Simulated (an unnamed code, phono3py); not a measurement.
# Phonon transport in CaF2 (Fluorite, Fm-3m), part 2 of 2

Wanted: κ(T), lifetimes and mean free paths for CaF2 (Fluorite).

Experimental results on record:
- thermal conductivity 9.76 W/m/K near room temperature (given in “Predicting the lattice thermal conductivity of solids by solving the Boltzmann transport equation: AFLOW - AAPL an automated, accurate and efficient framework”, 2017, arXiv:1611.05481)

unnamed code; DFT LDA, scalar-relativistic, plane waves, PAW.

So far, κ at 300 K (relaxation time) (W/m/K): step 6 (third-order constants on small settings) 15.7. Also highest frequency (cm⁻¹): step 6 487. The relaxed cell has a = 5.326 Å (conventional setting).

## Step 7: Anharmonic force constants and conductivity, third order supercell 3×3×3, atoms in the supercell 81

The supercell must be wider than twice the pair cutoff, and the number of displaced cells grows with the pairs inside it, which is where the cost lies.

File input.yaml:

```yaml
crystal:
  lattice:
    - [0.0, 2.6629823478, 2.6629823478]
    - [2.6629823478, 0.0, 2.6629823478]
    - [2.6629823478, 2.6629823478, 0.0]
  atoms:
    - { symbol: Ca, position: [0.0, 0.0, 0.0] }
    - { symbol: F, position: [0.25, 0.25, 0.25] }
    - { symbol: F, position: [0.75, 0.75, 0.75] }
kpoints:
  mp_grid: { grid: [6, 6, 6] }
hamiltonian:
  xc: lda
scf:
  occupations: { method: fixed }
output:
  eigenvalues: true
phonons:
  method: fd
  dielectric: true
  qmesh: [6, 6, 6]
  temperatures: { t_max: 1000, t_step: 50 }
  qpath:
    path:
      - [[0.0, 0.0, 0.0], [0.5, 0.0, 0.5], [0.625, 0.25, 0.625]]
      - [[0.375, 0.375, 0.75], [0.0, 0.0, 0.0], [0.5, 0.5, 0.5], [0.5, 0.25, 0.75], [0.5, 0.0, 0.5]]
    npoints: 10
  third_order: { supercell: [3, 3, 3], pair_cutoff: 2.813 }
  lattice_thermal_conductivity:
    qmesh: [21, 21, 21]
    temperatures: [100.0, 150.0, 200.0, 300.0, 400.0, 500.0, 600.0, 800.0]
    isotope_mass_variance: [{ species: Ca, variance: 0.0002976 }, { species: F, variance: 0.0 }]
    solution: relaxation_time
```

Command:

```bash
$ dft run input.yaml --threads 16 --pin off --max-ram 30720MiB --backend cpu --events-out ev --progress --plain --runs-dir out
```

Run time: 21 min. Hardware: 16 threads of Arm Neoverse N1, shared host; peak memory 12 GiB; 5.3 h of CPU time.

Numbers from this step:

```yaml
zero_point_energy: 0.1500 eV/cell
kappa_at_300_k_relaxation_time: 14.95 W/m/K
mean_free_path_at_half_of_kappa: 10.2 nm
share_of_kappa_above_the_three_lowest_branches: 0.28
largest_relative_sum_rule_correction: 0.06625
```

LO-TO term included. The phonon branches at the labelled points (cm⁻¹):

```csv
point,branch 1,branch 2,branch 3,branch 4,branch 5,branch 6,branch 7,branch 8,branch 9
Γ,0,0,0,278,278,339,339,339,487
halfway,105,105,214,259,259,272,344,344,460
X,158,197,197,201,201,334,350,350,405
halfway,162,195,208,208,213,325,347,349,402
U,169,186,226,228,248,302,338,345,394
jump to K,169,186,226,228,248,302,338,345,394
halfway,116,125,206,263,296,305,306,343,438
Γ,0,0,0,278,278,339,339,339,487
halfway,100,100,175,281,281,325,326,326,449
L,146,146,275,294,294,301,301,350,354
halfway,167,192,218,248,294,297,309,351,382
W,175,187,206,264,264,295,295,365,390
halfway,165,196,202,219,231,316,335,356,399
X,158,197,197,201,201,334,350,350,405
```

Lattice thermal conductivity, RTA xx against temperature:

```csv
temperature (K),"lattice thermal conductivity, RTA xx (W/m/K)"
100,55.8
150,31.2
200,22.6
300,14.9
400,11.3
500,9.18
600,7.75
800,5.97
```

Phonopy on the run's constants, 19x19x19 mesh, Gaussian sigma 3.7 cm⁻¹. The modes by wavenumber; read off at these points; values in 1/cm⁻¹/cell:

```csv
wavenumber (cm⁻¹),Ca,F
-10.0,0,0
0.0,2.0e-5,2.0e-5
10.0,1.2e-6,1.2e-6
20.0,1.7e-4,1.6e-4
30.0,1.5e-4,1.4e-4
40.0,6.2e-4,5.8e-4
50.0,6.0e-4,5.6e-4
60.0,0.00124,0.00112
70.0,0.00126,0.00115
80.0,0.00227,0.00203
90.0,0.00221,0.00192
100.0,0.00355,0.00313
110.0,0.00427,0.00341
120.0,0.00537,0.00434
130.0,0.00730,0.00559
140.0,0.00965,0.00633
150.0,0.0142,0.00875
160.0,0.0149,0.0118
163.3,0.0151,0.0140
170.0,0.0147,0.0195
180.0,0.0133,0.0192
190.0,0.0118,0.0170
200.0,0.00743,0.0113
210.0,0.00412,0.0115
220.0,0.00495,0.0121
230.0,0.00832,0.0157
240.0,0.0142,0.0208
250.0,0.0176,0.0219
251.6,0.0177,0.0227
260.0,0.0165,0.0241
270.0,0.0170,0.0280
280.0,0.0158,0.0269
290.0,0.0198,0.0271
294.1,0.0201,0.0264
300.0,0.0172,0.0261
310.0,0.0101,0.0258
320.0,0.00511,0.0248
330.0,0.00269,0.0289
340.0,0.00261,0.0514
343.1,0.00331,0.0568
350.0,0.00315,0.0466
360.0,8.4e-4,0.0136
370.0,4.4e-4,0.00260
380.0,9.8e-4,0.00612
390.0,0.00226,0.0209
392.2,0.00245,0.0220
400.0,0.00263,0.0153
410.0,0.00282,0.00929
415.1,0.00289,0.00737
420.0,0.00273,0.00609
430.0,0.00269,0.00478
440.0,0.00256,0.00386
450.0,0.00227,0.00303
460.0,0.00193,0.00237
470.0,0.00151,0.00175
480.0,8.8e-4,9.6e-4
490.0,8.5e-5,8.7e-5
500.0,0,0
```

Distinct triplets, nearest first. Third order norms, by row:

```csv
sites,side 1 (Å),side 2 (Å),side 3 (Å),norm of the 27 components (eV/Å³)
Ca-Ca-Ca,0,0,0,0
F-F-F,0,0,0,33.31
Ca-F-F,0,2.31,2.31,16.14
Ca-F-Ca,0,2.31,2.31,16.85
Ca-F-F,2.31,2.31,2.66,0.365
F-F-F,0,2.66,2.66,4.157
```

Born charge (rows field, columns displacement) (e), principal values of the symmetric part by kind of site:

```csv
atom,atoms with these values,low,middle,high,mean
Ca1,1,2.38,2.38,2.38,2.38
F2,2,-1.19,-1.19,-1.19,-1.19
```

In full for F2:

```
-1.19  0.00  0.00
 0.00 -1.19  0.00
 0.00  0.00 -1.19
```

RTA, 300 K. Kappa by branch, by row:

```csv
branch (by rank),mean frequency (THz),mean rms speed (km/s),median lifetime (ps),share of kappa
1,4.38,2.26,1.93,0.15
2,4.72,2.68,2.3,0.258
3,6.38,3.43,2.18,0.311
4,7.65,1.73,2.15,0.055
5,8.06,2.32,2.06,0.094
6,8.92,2.17,1.63,0.074
7,9.7,1.9,1.13,0.036
8,10.39,0.93,1.03,0.008
9,12.35,2.1,0.398,0.013
```

Spectral kappa at 300 K, relaxation time (W/m/K/THz) against frequency; read off at these points:

```csv
frequency (THz),"spectral kappa at 300 K, relaxation time (W/m/K/THz)"
0.25,0
0.75,1.01
1.25,1.94
1.75,1.49
2.25,1.82
2.75,1.90
3.25,1.64
3.75,1.59
4.25,1.64
5.25,1.50
5.75,1.43
6.25,1.44
6.75,1.62
7.25,1.54
7.75,1.41
8.25,1.96
8.75,1.50
9.25,1.05
9.75,0.513
10.75,0.0701
11.25,0.0584
11.75,0.113
12.75,0.0436
13.25,0.0241
14.25,0.00260
14.75,1.1e-5
```

Relaxation-time solution. Table of share of κ carried by shorter paths by mean free path:

```csv
mean free path (nm),100 K,300 K,800 K
0.316,0,0,0.008
0.464,0,0.001,0.017
0.681,0,0.004,0.029
1,0,0.009,0.066
1.47,0,0.017,0.183
2.15,0.001,0.032,0.345
3.16,0.001,0.078,0.485
4.64,0.003,0.21,0.611
6.81,0.007,0.37,0.713
10,0.016,0.494,0.779
14.7,0.035,0.612,0.812
21.5,0.086,0.701,0.857
31.6,0.178,0.759,0.893
46.4,0.269,0.801,0.929
68.1,0.349,0.85,0.942
100,0.44,0.881,0.962
147,0.53,0.926,0.983
215,0.593,0.942,1
316,0.642,0.958,1
464,0.722,0.982,1
681,0.781,1,1
1000,0.838,1,1
1470,0.876,1,1
2150,0.914,1,1
3160,1,1,1
```

300 K; a sample spread over frequency. Mode lifetimes, by row, the first 40 of 90 rows:

```csv
q1,q2,q3,branch,frequency (THz),rms speed (km/s),three-phonon rate (1/ps),isotope rate (1/ps),lifetime (ps),mean free path (nm)
0,0.0476,0.0476,1,0.6,3.36,0.0257,3.88e-7,38.9,131
0.0476,0.0952,0.1905,1,1.83,3.56,0.168,6.13e-5,5.97,21.2
0,0.1429,0.2381,1,2.596,3.33,0.278,2.62e-4,3.6,12
0,0.1429,0.2857,1,3.049,3.2,0.333,5.52e-4,3,9.59
0,0.2381,0.2857,2,3.377,3.47,0.544,8.28e-4,1.84,6.38
0.0476,0.1429,-0.2381,1,3.669,3.17,0.442,0.00137,2.25,7.13
0,0.0476,-0.3333,2,3.926,2.11,0.202,0.00254,4.88,10.3
0,0.1905,-0.2381,2,4.141,2.5,0.217,0.00376,4.54,11.3
0.0476,0.0952,0.4286,2,4.322,2.69,0.276,0.00481,3.56,9.56
0,0.1905,-0.2857,1,4.432,2.17,0.279,0.00716,3.5,7.59
0.0476,0.0952,0.4762,2,4.555,2.48,0.303,0.00701,3.23,8.01
0,0.2381,-0.2857,2,4.717,2.46,0.8,0.00279,1.25,3.06
0.0476,0.4762,-0.4762,1,4.831,1.3,2.54,1.42e-6,0.393,0.51
0.0476,0.2381,-0.4286,1,4.955,1.7,0.452,0.0089,2.17,3.7
0.1429,0.4762,-0.381,1,5.04,1.38,1.9,7.46e-6,0.526,0.727
0,0.3333,-0.3333,1,5.137,0.07,1.18,6.46e-4,0.848,0.0579
0,0.4286,0.4286,1,5.226,3.33,2.16,7.67e-29,0.463,1.54
0,0.2857,-0.381,2,5.31,1.84,1.11,8.18e-4,0.902,1.65
0,0.1905,0.4762,2,5.401,3.26,0.396,0.00666,2.49,8.11
0.1429,0.3333,-0.2857,2,5.534,1.97,0.683,0.00608,1.45,2.85
0.1429,0.381,-0.2857,2,5.664,1.93,0.411,0.0116,2.36,4.57
0.1905,0.381,-0.3333,2,5.774,0.23,0.76,0.00327,1.31,0.307
0,0.2381,-0.4762,2,5.868,0.88,0.512,0.00313,1.94,1.7
0.0476,0.3333,0.4762,3,6.034,4.29,1.12,2.97e-5,0.895,3.84
0.0476,0.4762,-0.4762,4,6.229,2.42,0.344,0.00191,2.89,6.99
0,0.381,-0.4286,3,6.406,2.56,0.425,7.46e-4,2.35,6
0.1429,0.2857,-0.4286,3,6.617,3.73,1.14,6.13e-4,0.878,3.28
0.0476,0.3333,0.381,3,6.779,4.69,1.2,1.01e-6,0.833,3.9
0.1429,0.3333,0.4762,3,6.901,4.5,1.2,2.98e-5,0.831,3.74
0,0.2381,-0.381,3,7.024,2.44,0.432,0.00864,2.27,5.54
0.0476,0.1429,0.4286,3,7.118,2.4,0.426,0.0136,2.27,5.46
0.0952,0.3333,-0.4762,4,7.224,1.54,0.553,0.0113,1.77,2.73
0,0.381,-0.381,5,7.33,3.19,0.37,0.0228,2.54,8.12
0.0952,0.2857,-0.381,4,7.412,0.45,0.53,0.0204,1.82,0.812
0.1905,0.381,-0.4286,4,7.473,1.84,0.481,0.0267,1.97,3.62
0.0476,0.3333,-0.4286,5,7.588,2.53,0.531,0.0163,1.83,4.62
0.0952,0.2857,0.381,5,7.662,3.58,0.529,0.00488,1.87,6.7
0,0.2381,-0.4762,5,7.744,0.96,0.644,0.015,1.52,1.46
0.0952,0.3333,-0.2381,4,7.812,1.18,0.523,0.0274,1.82,2.15
0.0952,0.1905,0.3333,4,7.902,0.88,0.392,0.0151,2.46,2.16
```

Without the LO-TO term. Gamma linewidths, by row:

```csv
branch,frequency (cm⁻¹),three-phonon rate (1/ps),isotope rate (1/ps),FWHM (cm⁻¹)
4,277.6,0.352,0.0187,1.97
5,277.6,0.352,0.0187,1.97
6,277.6,0.352,0.0187,1.97
7,339,0.69,6.20e-33,3.67
8,339,0.69,6.20e-33,3.67
9,339,0.69,6.20e-33,3.67
```

W/m/K, third of the trace; RTA populations with a boundary rate v/L added to each mode (Matthiessen's rule). Kappa by grain size, by row:

```csv
T (K),bulk,10 nm,30 nm,100 nm,300 nm,1000 nm,10000 nm,100000 nm
100,55.59,6.639,13.66,24.08,33.95,43.19,53.11,55.31
300,14.5,6.638,9.473,11.81,13.16,13.97,14.44,14.5
600,7.219,4.412,5.6,6.442,6.872,7.096,7.205,7.217
```

W/m/K, third of the trace; RTA populations with the isotope rates scaled. Kappa by mass disorder, by row:

```csv
T (K),no isotopes,as typed,variance x 3,variance x 10,variance x 30
100,57.66,55.59,52.33,45.17,35.67
300,14.67,14.5,14.19,13.34,11.78
600,7.262,7.219,7.138,6.891,6.373
```

At 300 K the relaxation-time value is 14.9 W/(m K).

## Step 8: The ladder

Ladder, by row:

```csv
cells or q mesh,k mesh,pair cutoff,atoms in the supercell,q-mesh of the transport sums,κ at 300 K (relaxation time) (W/m/K),κ at 300 K (full solution) (W/m/K),core-minutes
2x2x2,6x6x6,2.813,24,11×11×11,15.74,16.1,56.1
6x6x6,6x6x6,2.813,81,21×21×21,14.95,-,319.4
```

## Step 9: What came out

```yaml
highest_frequency: 486.6 cm⁻¹
debye_temperature_from_the_second_moment: 524 K
kappa_at_300_k_relaxation_time: 14.95 W/m/K
mean_free_path_at_half_of_kappa: 10.2 nm
share_of_kappa_above_the_three_lowest_branches: 0.28
```

**Reading.** The lattice of CaF2 (Fluorite) conducts 14.9 W/(m K) at 300 K by LDA (mean over directions, relaxation-time solution). The full solution on the same constants gives 14.67. Above 300 K the relaxation-time κ falls as T^-0.94, near the 1/T law of three-phonon scattering. Grains of 100 nm would keep 81 % of the bulk value at 300 K, and grains of 1 µm 96 %. Removing the natural isotope disorder raises κ at 300 K by 1 %. The first rung (24 atoms, cutoff 2.81 Å) gave 15.7 W/(m K) by relaxation time for 0.18 times the cost of the last; the two share the cutoff and differ in supercell or meshes, so the cutoff itself is not tested. A measured thermal conductivity near room temperature is 9.76 W/m/K (arXiv:1611.05481); the calculated 14.7 W/m/K differs by +50 %. The relaxed cell is 7 % smaller in volume than the database cell, which stiffens most phonons and usually raises κ; no run here tested that. Four-phonon, defect and boundary scattering, which are left out, would lower the calculated value; thermal expansion is left out too. The last run computed the relaxation-time solution alone; it counts normal processes as resistive, so the full solution usually lies higher: phono3py's direct solution on these constants gave 14.67 W/(m K) on a 15×15×15 mesh, and that is the three-phonon value to set against a measurement. The sum rules changed one orbit of cubic constants by up to 7 %. The conductivities include the coherence part between close branches; the shares for grains, isotopes, branches and paths are of the relaxation-time populations alone. Cubic couplings among atoms farther apart than the pair cutoff are dropped, and neither the cutoff nor the q-mesh was shown to be converged here. The interpolation has no quadrupole term, so branches near the zone centre are less sure, since this crystal has sites that are not centres of inversion. The PAW files were made for PBE and are used here under another functional, for which the program regenerates the frozen cores. The cell of these runs is 7 % smaller in volume than the database cell; frequencies and all that rests on them shift with it.

[Logs are printed without paths, hosts, clocks, repeated set-up lines and the standing remarks that a program may print on its own settings, such as how far it seeks lower states.]

[Hosts, paths, dates, database ids (printed as entryN), source tags and the programs' standing remarks are cut or masked in the printed files.]

[A step with changed settings may run another functional than the one named; its input shows which.]
